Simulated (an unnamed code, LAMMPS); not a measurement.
# Amorphous 68SiO2-28Y2O3-4Na2O (mol %) (89 atoms): cheaper and dearer calculations compared

One fixed geometry of amorphous 68SiO2-28Y2O3-4Na2O (mol %) (89 atoms) is solved on a ladder of settings. A setting counts as converged where the r.m.s. difference of forces stays under 1 % of the r.m.s. force.

Calculated with the unnamed code; Kohn-Sham DFT, PBE, PAW (set soft_2), plane waves.

**1. The starting structure**

The cell holds 89 atoms: 17 Si, 14 Y, 2 Na and 56 O. Its edges and angles: a = 10.870 Å, b = 10.870 Å, c = 10.870 Å, α = 90.0°, β = 90.0°, γ = 90.0°. 89 atoms (17 Si, 14 Er, 2 Na, 56 O) placed at random at 4.73 g/cm³, melted at 5000 K for 10 ps at fixed volume with the Morse and Coulomb pair potential with partial charges (Pedone, Malavasi, Menziani, Cormack and Segre, J. Phys. Chem. B 110, 11780 (2006)). Quenched from 5000 K to 300 K at 10 K/ps and fixed volume, held 10 ps at zero pressure, then minimised at fixed cell. Then Er was replaced by Y and the cell scaled by 1.01 (the potential has no terms for the new elements, so the cell is a start for a DFT relaxation).

Coordinates:

```xyz
89
Lattice="10.8701 0.0000 0.0000 0.0000 10.8701 0.0000 0.0000 0.0000 10.8701" Properties=species:S:1:pos:R:3 pbc="T T T"
Si    8.2420    6.6631   10.4391
Si    3.3092    7.1336    1.4595
Si    6.7486    9.3550    6.4665
Si    9.5898    2.6977    5.8055
Si    7.3090    1.3712    9.7807
Si    9.1372    7.5856    7.6830
Si    6.9436    1.4322    6.5267
Si    1.7670    3.5642    9.4847
Si    0.3271   10.7425    2.9117
Si    5.0311    1.2385    2.8824
Si    3.1506    7.5809    7.0615
Si    0.2526    9.8394    8.9248
Si    0.7992    0.2956    6.0377
Si    6.4666    9.3570    0.1296
Si    5.5443    5.4263    6.8612
Si   10.7116    4.0877    3.0875
Si    4.4409    9.8634    8.7071
Y    10.3096    1.6051    0.6070
Y     2.7128   10.4166    0.5462
Y     4.3524    8.7051    3.9026
Y     5.1449    4.7226    3.5325
Y     3.2618    2.8967    5.6274
Y     0.6041    5.2005    7.0481
Y     4.3559    2.4382    8.5330
Y    10.4827    7.4897    2.2362
Y     5.2598    4.8647   10.3984
Y     0.9369    7.0024    9.9877
Y     2.9113    2.8630    1.4940
Y     7.6882   10.3504    3.3716
Y     7.5261    3.5052    1.5796
Y     8.4379    6.3889    4.6760
Na    1.9378    6.2346    4.0665
Na    8.1293    4.1436    8.4357
O     8.3707    2.2124   10.6179
O     1.3520    3.9412    2.5800
O     7.4575    1.3718    8.1193
O     6.1251    8.5350    5.2636
O     6.4589    9.4700    1.7082
O     4.5357    6.6653    7.2178
O     1.2883    0.9309    2.0561
O     2.1747    1.0490    5.9470
O    10.1840    3.2452    4.4009
O     3.4407    8.7169    1.8004
O     5.0270    9.3459   10.1660
O     9.8682    6.7853    6.5081
O     0.6697   10.2921    7.4171
O     1.9179    6.8423    7.8039
O     1.2453    2.4088   10.4359
O     7.4276    5.3494    0.0101
O     9.6811    6.8864    0.2647
O     7.9640    2.4250    5.7685
O     5.5496    4.4964    8.2087
O    10.3721    1.3194    6.1173
O     4.1965    2.5244    3.5813
O     9.6727    0.3757    2.5755
O     4.8087    4.5932    5.6848
O     9.7869    3.5063    1.8651
O     5.4000    1.8602    6.6184
O     5.7386    9.8506    7.6643
O     0.5864    9.4098    2.0976
O     0.8162    4.8386    9.3921
O     1.4267    9.2573    9.9431
O     8.5490    6.5585    8.8175
O     4.9540   10.8354    3.8224
O     9.8520    3.7436    6.9703
O     2.3186    3.2435    7.9818
O     4.1588    0.9815    1.5161
O     6.9871    5.8298    6.3390
O     3.9827    6.5174    2.8442
O     3.4631    8.8965    7.9370
O     3.7507    0.3793    9.1233
O     1.7156    6.8139    1.2635
O     7.2369   10.8224    5.7997
O     7.3049    5.0284    3.2992
O     4.0512    6.6098    0.1720
O     5.9724    2.2749    9.9853
O     8.8338    8.3342    3.5638
O     2.9667    7.9224    5.5043
O     7.1431   10.7362   10.3612
O    10.2472    8.4192    8.6128
O    10.3544    0.0323    9.7978
O     5.1700    3.9187    1.4988
O    10.3433    5.6566    3.4429
O     7.3190    8.0058   10.6080
O     3.2423    3.8134   10.2208
O     0.5760   10.5377    4.4943
O     1.8507    4.5679    5.4202
O     6.6124    1.5850    2.6776
O     8.0311    8.6042    7.1097
```

What the set-up can't give: The quench rate of 10 K/ps is orders of magnitude faster than experiment, which tends to freeze in extra defects. The starting topology of bonds comes from the classical model, and needn't be the one that DFT or experiment would give. Only the Γ point is sampled in the main run, in a cell whose shortest periodic width is 11 Å.

**2. How the cell was made**

A classical potential makes the cell.

This step: classical MD, Morse and Coulomb pair potential with partial charges (Pedone, Malavasi, Menziani, Cormack and Segre, J. Phys. Chem. B 110, 11780 (2006)) (LAMMPS 22 Jul 2025 - Update 4).

The input, in.lmp:

```
# melt-quench of Si17Er14Na2O56
units metal
atom_style charge
boundary p p p
region box block 0 10.9675 0 10.9675 0 10.9675
create_box 4 box
mass 1 28.0850   # Si
mass 2 167.2590   # Er
mass 3 22.9898   # Na
mass 4 15.9990   # O
create_atoms 1 random 17 418225 NULL overlap 1.5 maxtry 2000
create_atoms 2 random 14 418232 NULL overlap 1.5 maxtry 2000
create_atoms 3 random 2 418239 NULL overlap 1.5 maxtry 2000
create_atoms 4 random 56 418246 NULL overlap 1.5 maxtry 2000
pair_style hybrid/overlay pedone 5.5 coul/long 8.0
pair_coeff * * coul/long
pair_coeff 1 4 pedone 0.340554 2.006700 2.100000 1   # Si-O
pair_coeff 2 4 pedone 0.040448 2.294078 2.837722 3   # Er-O
pair_coeff 3 4 pedone 0.023363 1.763867 3.006315 5   # Na-O
pair_coeff 4 4 pedone 0.042395 1.379316 3.618701 22   # O-O
set type 1 charge 2.4
set type 2 charge 1.8
set type 3 charge 0.6
set type 4 charge -1.2
kspace_style pppm 1.0e-4
neigh_modify delay 0 every 1 check yes
thermo_style custom step time temp pe press density
thermo_modify norm yes
timestep 0.002
thermo 100
min_style cg
minimize 1e-4 1e-4 200 2000
reset_timestep 0
velocity all create 5000 418226 mom yes dist gaussian
# [... 14 lines left out ...]
thermo 1666
fix md all npt temp 300 300 0.2 iso 0 0 2
run 5000 post no
unfix md
thermo 100
min_style cg
minimize 0 1e-3 2000 20000
write_dump all custom glass.dump id type xs ys zs modify sort id
```

The run is started by

```bash
$ lmp -in in.lmp -log none -nocite
```

Numbers of over 12 decimals in the logs are rounded to 6 here.

Log:

```text
LAMMPS (22 Jul 2025 - Update 4)
Created orthogonal box = (0 0 0) to (10.9675 10.9675 10.9675)
Created 17 atoms
Created 14 atoms
Created 2 atoms
Created 56 atoms
PPPM initialization ...
  G vector (1/distance) = 0.38186858
  grid = 12 12 12
  estimated relative force accuracy = 5.8004647e-05
   Step          Time           Temp          PotEng         Press         Density
         0   0              0             -2.1232674      766788.63      4.7340064
        95   0.19           0             -14.398959     -22659.134      4.7340064
Minimization stats:
  Stopping criterion = energy tolerance
[... 37 lines left out ...]
    244902   489.804        330.61381     -14.507215     -8212.1481      5.0259244
    246000   492            373.04591     -14.513096     -4247.7866      5.0097547
   Step          Time           Temp          PotEng         Press         Density
    246000   492            373.04591     -14.513095     -4247.068       5.0097547
    246015   492.03         373.04591     -14.546951     -7104.3908      5.0097547
Minimization stats:
  Stopping criterion = linesearch alpha is zero
  Energy initial, next-to-last, final =
     -14.5130947376123     -14.5469506873     -14.5469506873
  Force two-norm initial, final = 11.789953 0.44151869
  Iterations, force evaluations = 15 63
```

**3. Plane-wave single point**

The first run fixes the reference, at a cutoff of 420 eV.

The input, input.yaml:

```yaml
crystal:
  lattice:
    - [10.87009, 0.0, 0.0]
    - [0.0, 10.87009, 0.0]
    - [0.0, 0.0, 10.87009]
  atoms:
    - { symbol: Si, position: [0.75823, 0.61298, 0.96035] }
    - { symbol: Si, position: [0.30443, 0.65626, 0.13427] }
    - { symbol: Si, position: [0.62084, 0.86062, 0.59489] }
    - { symbol: Si, position: [0.88222, 0.24818, 0.53408] }
    [... 79 atom lines left out ...]
    - { symbol: O, position: [0.67332, 0.7365, 0.97589] }
    - { symbol: O, position: [0.29828, 0.35082, 0.94027] }
    - { symbol: O, position: [0.05299, 0.96942, 0.41346] }
    - { symbol: O, position: [0.17026, 0.42023, 0.49863] }
    - { symbol: O, position: [0.60831, 0.14581, 0.24633] }
    - { symbol: O, position: [0.73883, 0.79155, 0.65406] }
kpoints:
  mp_grid: { grid: [1, 1, 1] }
hamiltonian:
  xc: pbe
scf:
  occupations: { method: fixed }
output:
  forces: true
  stress: true
  populations: true
  dos:
    method: { smearing: { sigma: 0.15 } }
    de: 0.1
    projected: { site_lists: { Na: [Na], O: [O], Si: [Si], "Y": ["Y"] } }
  eigenvalues: true
  write_density: true
  write_potential: true
  volumetric_format: npy
```

The run is started by

```bash
$ dft run input.yaml --threads 4 --pin off --max-ram 15872MiB --backend cpu --events-out ev --progress --plain --runs-dir out
```

Log:

```text
Engine: dft, aarch64-unknown-linux-gnu
Pseudopotentials: kind: paw
Pseudopotential: Si, paw, valence charge 4, recommended cutoff 420 eV (normal), Si.paw
Pseudopotential: Y, paw, valence charge 11, recommended cutoff 420 eV (normal), Y.paw
Pseudopotential: Na, paw, valence charge 9, recommended cutoff 420 eV (normal), Na.paw
Pseudopotential: O, paw, valence charge 6, recommended cutoff 420 eV (normal), O.paw
Functional definition: PBE
  parameter kappa = 0.804
  parameter beta = 0.066725
  exchange = pbe_x(kappa = kappa, mu = beta*pi^2/3)
  correlation = pbe_c(beta = beta)
Crystal: 89 atoms, lattice volume = 1284.397 Å³
Basis set: ecut = 420 eV, 25173 PW (Γ), exchange–correlation on 150×150×150 points (8 copies of the dense FFT grid, shifted against one another)
Bands: 377, of which v1, the nominal top of the filled ones, is band 288 counted from 1 (287 counted from 0)
Symmetry: 1 space group operations
Space group: P1 (ITA 1), of the structure as read, at distance tolerance 1.1e-4 Å
k-points: 1
Non-local potential: Si, projectors of the file, l = 0: 2, l = 1: 2, l = 2: 2
Non-local potential: Y, projectors of the file, l = 0: 3, l = 1: 2, l = 2: 2, l = 3: 1
Non-local potential: Na, projectors of the file, l = 0: 3, l = 1: 2, l = 2: 1
Non-local potential: O, projectors of the file, l = 0: 2, l = 1: 2, l = 2: 1
PAW form: soft (Blöchl's): semilocal exchange-correlation on the pseudo side does not see the compensation charge
PAW one-centre angular grid: Si, 110 points (default); XC on 64 Gauss nodes
PAW one-centre angular grid: Y, 590 points (default); XC on 64 Gauss nodes
PAW one-centre angular grid: Na, 110 points (default); XC on 64 Gauss nodes
PAW one-centre angular grid: O, 110 points (default); XC on 64 Gauss nodes
Initial density: superposition of atomic densities (neutral atoms: chi_scale 0, normalization atom), corrected by the library's trained network
Initial wavefunctions: pseudopotential atomic-orbital guess
Functional: x = pbe(κ = 0.804, μ = 0.219515), c = pbe(β = 0.066725)
SCF iter   1: F=—  HF=-99565.105447 eV  |F-HF|=—  |Δ(HF+E_count)|=         —  Δρ=2.30e-3  dr2=7.58e-2  ethr=1.77e-3  ⟨swp⟩=5.0  Hψ=1314  notcnv=0  defer=86
preconditioner: auto → Resta (q_TF=auto, 2.387 Å⁻¹)  ε∞=3.4  [insulator: Δε(μ)=3.321 eV  Ē_g=15.669 eV  n_scr=304 (ndim 8)  ℏωp=24.2 eV  f_vac=0.115  ε∞_Penn≈3.4]
SCF iter   2: F=—  HF=-99565.103526 eV  |F-HF|=—  |Δ(HF+E_count)|=   1.92e-3  Δρ=1.25e-3  dr2=1.80e-2  ethr=1.32e-5  ⟨swp⟩=2.0  Hψ=607  notcnv=0  defer=87
SCF iter   3: F=—  HF=-99565.106553 eV  |F-HF|=—  |Δ(HF+E_count)|=   3.03e-3  Δρ=5.70e-4  dr2=5.14e-3  ethr=3.12e-6  ⟨swp⟩=3.0  Hψ=466  notcnv=0  defer=87
SCF iter   4: F=—  HF=-99565.107767 eV  |F-HF|=—  |Δ(HF+E_count)|=   1.21e-3  Δρ=2.20e-4  dr2=6.35e-4  ethr=8.93e-7  ⟨swp⟩=3.0  Hψ=466  notcnv=0  defer=87
SCF iter   5: F=—  HF=-99565.107808 eV  |F-HF|=—  |Δ(HF+E_count)|=   4.07e-5  Δρ=1.20e-4  dr2=1.86e-4  ethr=1.10e-7  ⟨swp⟩=2.0  Hψ=494  notcnv=0  defer=87
SCF iter   6: F=—  HF=-99565.107865 eV  |F-HF|=—  |Δ(HF+E_count)|=   5.70e-5  Δρ=4.10e-5  dr2=2.58e-5  ethr=3.24e-8  ⟨swp⟩=2.0  Hψ=461  notcnv=0  defer=86
SCF iter   7: F=—  HF=-99565.105388 eV  |F-HF|=—  |Δ(HF+E_count)|=   2.48e-3  Δρ=2.02e-5  dr2=5.01e-6  ethr=4.48e-9  ⟨swp⟩=2.0  Hψ=665  notcnv=0  defer=85
SCF iter   8: F=—  HF=-99565.105390 eV  |F-HF|=—  |Δ(HF+E_count)|=   1.28e-6  Δρ=7.00e-6  dr2=7.14e-7  ethr=8.69e-10  ⟨swp⟩=2.0  Hψ=479  notcnv=0  defer=85
SCF iter   9: F=—  HF=-99565.105390 eV  |F-HF|=—  |Δ(HF+E_count)|=   6.23e-7  Δρ=5.30e-6  dr2=3.27e-7  ethr=1.24e-10  ⟨swp⟩=2.0  Hψ=463  notcnv=0  defer=85
SCF iter  10: F=-99565.105390 eV  HF=-99565.105390 eV  |F-HF|=2.46e-8  |Δ(HF+E_count)|=   1.68e-8  Δρ=1.20e-6  dr2=2.19e-8  ethr=1.74e-11  ⟨swp⟩=18.0  Hψ=3278  notcnv=0
SCF 1 converged in 10 iterations: F = -99565.105390 eV  dr2 = 2.19e-8
  greatest PAW one-centre occupation: 0.999 electrons in one spin orbital (limit 2), on the Na atom at site 31 (counted from 0), in its partial waves of l = 0
SCF converged after 10 iterations
Free energy (F): -99565.105390 eV
Harris-Foulkes:  -99565.105390 eV  (|F-HF|=2.46e-8)
Internal energy: -99565.105390 eV  (E = F + TS)
E sigma→0 (E₀):  -99565.105390 eV
Fermi energy:    5.417145 eV
--- Per-component energies (eV) ---
  E_band       = -3409.757799
  E_kinetic    = 15206.535304
  E_local      = -38481.123297  (includes V_loc(G=0)·N_el)
  E_nonlocal   = 4018.838086
  E_hartree    = 13886.301052
  E_xc         = -7628.716706
  E_vxc        = -9024.518326  (∫ρ·V_xc dr)
  E_paw        = -57681.720939  (= ΣΔE_a)
  E_vpaw       = -2902.227301  (= ΣTr[D̂ρ^β])
  E_aug_tail   = 0.141036  (compensation charges beyond the density's cutoff)
  E_ewald      = -28885.359928
  E_smearing   = -0.000000  (= −TS)
  E_closure    = -0.000000  (closes the sum)
  Σ components = -99565.105390   (vs F -99565.105390, Δ=0.00e0)
--- Forces (eV/Å), atoms counted from 1 ---
  atom   1  Si    -0.51990425     1.64260569    -0.38952775
  atom   2  Si     0.25843256    -0.39216700     0.08297589
  atom   3  Si    -0.95191097     0.74460170     1.33138292
  atom   4  Si     0.83516690    -0.72777128     0.19332316
  atom   5  Si    -1.79153670    -0.91108297    -1.37574476
  atom   6  Si     0.13250526     0.88391823     0.72946285
  atom   7  Si     0.20178908    -0.30600771     1.79001946
  atom   8  Si     1.34841177     0.20468318    -0.78818845
  atom   9  Si    -0.17121765     0.81532944     0.47173635
  atom  10  Si     0.08486937     0.25735367    -0.02923822
  atom  11  Si     1.45650719    -0.90408916     0.03168588
  atom  12  Si    -0.36869021     0.28076365    -0.26632628
  atom  13  Si    -1.06876922     1.20723074    -0.40510078
  atom  14  Si     0.56810211     0.60070292    -1.14706006
[...]
atom  88  O      0.96453191     0.47513228    -0.30937566
  atom  89  O      0.15711847     0.19631018    -0.06363554
  max |Σ_I F_I| component: 1.14e-4 eV/Å
--- Stress (GPa, compression-positive) ---
       -0.834434       1.048140       1.558984
        1.048138       0.987217       0.179453
        1.558985       0.179454      -0.664720
  P = ⅓ Tr σ = -0.1706 GPa (-1.706 kbar)
--- Band table (eV) ---
  k-point 0: bands = ["-44.8709", "-44.6569", "-36.5245", "-36.4167", [... 361 levels ...], "13.2618", "13.2958", "13.3533", "13.3741", "13.4703", "13.4794", "13.5970", "13.6180", "13.6828", "13.7292", "13.7648", "13.8058"]
--- Löwdin populations: 89 sites ---
  site symbol       q [e]
     0     Si      2.2934
     1     Si      2.3771
     2     Si      2.2672
[...]
88      O      6.7790
  spilling = 0.008481 (of n_electrons = 576.000000)
```

Run time: 22 s. Hardware: 4 threads of Arm Neoverse V2, shared host; peak memory 1.7 GiB.

Numbers from this run:

```
free energy                                      : -99565.1054 eV
free energy per atom                             : -1118.7090 eV/atom
SCF cycles                                       : 10
pressure                                         : -0.1706 GPa
r.m.s. force component                           : 0.7422 eV/Å
longest force                                    : 2.436 eV/Å
Fermi energy                                     : 5.417 eV
gap (highest filled to lowest empty level) : 3.335 eV
spilling of the projection                       : 0.008481
```

The r.m.s. force component of 0.74 eV/Å and the pressure of -0.17 GPa set the scale for the differences below.

**4. Cutoff 200 eV**

A lower cutoff means fewer plane waves; the question is what that does to the forces. It goes from 420 to 200 eV.

Changes to input.yaml since step 3:

```diff
@@ -22,4 +22,3 @@
   eigenvalues: true
-  write_density: true
-  write_potential: true
-  volumetric_format: npy
+basis:
+  ecutwfc: "200 eV"
```

Log:

```text
Warning: basis.ecutwfc = 200 eV is below the records' recommended 420 eV, and the density's cutoff is lower with it unless basis.ecutrho_ratio is high enough to keep the records' density cutoff: compare with a run at a higher cutoff
[...]
Crystal: 89 atoms, lattice volume = 1284.397 Å³
Basis set: ecut = 200 eV, 8289 PW (Γ), exchange–correlation on 108×108×108 points (8 copies of the dense FFT grid, shifted against one another)
Bands: 377, of which v1, the nominal top of the filled ones, is band 288 counted from 1 (287 counted from 0)
Symmetry: 1 space group operations
[...]
k-points: 1
[...]
SCF iter   1: F=—  HF=-99218.211242 eV  |F-HF|=—  |Δ(HF+E_count)|=         —  Δρ=1.29e-1  dr2=9.04e1  ethr=1.77e-3  ⟨swp⟩=5.0  Hψ=1298  notcnv=0  defer=87
[...]
SCF iter  11: F=-99189.269266 eV  HF=-99189.269266 eV  |F-HF|=9.55e-9  |Δ(HF+E_count)|=   7.39e-9  Δρ=2.54e-6  dr2=8.43e-8  ethr=1.74e-11  ⟨swp⟩=12.0  Hψ=2070  notcnv=0
SCF 1 converged in 11 iterations: F = -99189.269266 eV  dr2 = 8.43e-8
[...]
SCF converged after 11 iterations
Free energy (F): -99189.269266 eV
[...]
Internal energy: -99189.269266 eV  (E = F + TS)
E sigma→0 (E₀):  -99189.269266 eV
Fermi energy:    5.499929 eV
[...]
--- Forces (eV/Å), atoms counted from 1 ---
  atom   1  Si    -0.50462387     1.50435120    -0.12054871
  atom   2  Si     0.41573203    -0.45854092    -0.38599638
  atom   3  Si    -1.06363102     0.27249213     1.21900559
  atom   4  Si     1.07789139    -0.61246419     0.39259010
  atom   5  Si    -1.60203135    -0.92382958    -1.11940192
  atom   6  Si    -0.05187674     0.73797177     0.31354019
  atom   7  Si    -0.01951780    -0.03474110     1.65327405
  atom   8  Si     0.79807044     0.18982271    -0.70619147
  atom   9  Si    -0.15798733     0.39270825     0.59849274
  atom  10  Si     0.29257821    -0.11136216     0.02449163
  atom  11  Si     1.20136830    -0.71596078    -0.07246892
  atom  12  Si    -0.44811100     0.85862794    -0.17601715
  atom  13  Si    -0.60908383     1.40737843    -0.21530202
  atom  14  Si     0.59969648     0.50206074    -0.69955736
[...]
atom  88  O      1.83819386     0.40793490    -0.36910194
  atom  89  O      0.21112115     0.22942012    -0.06129751
  max |Σ_I F_I| component: 2.30e-3 eV/Å
--- Stress (GPa, compression-positive) ---
       -0.963452       0.488934       1.610641
        0.488936       0.472644      -0.102861
        1.610639      -0.102863      -0.093661
  P = ⅓ Tr σ = -0.1948 GPa (-1.948 kbar)
--- Band table (eV) ---
[...]
--- Löwdin populations: 89 sites ---
  site symbol       q [e]
     0     Si      2.2186
     1     Si      2.3087
     2     Si      2.1942
[...]
88      O      6.8388
  spilling = 0.006799 (of n_electrons = 576.000000)
```

Run time: 10 s. Hardware: 4 threads; peak memory 0.78 GiB.

The program notes that the cutoff lies under the one recommended for these potentials.

Forces differ from the reference by 346 meV/Å r.m.s., 47 % of their size, far over a tolerance of 1 %; the energy by +4223 meV/atom, the pressure by -0.024 GPa and the gap by -0.20 eV. The setting is coarser than the default on purpose.

(Part 1 of 3 ends here.)

[Logs are printed without paths, hosts, clocks, repeated set-up lines and the standing remarks that a program may print on its own settings, such as how far it seeks lower states.]

[Hosts, paths, dates, database ids (printed as entryN), source tags and the programs' standing remarks are cut or masked in the printed files.]
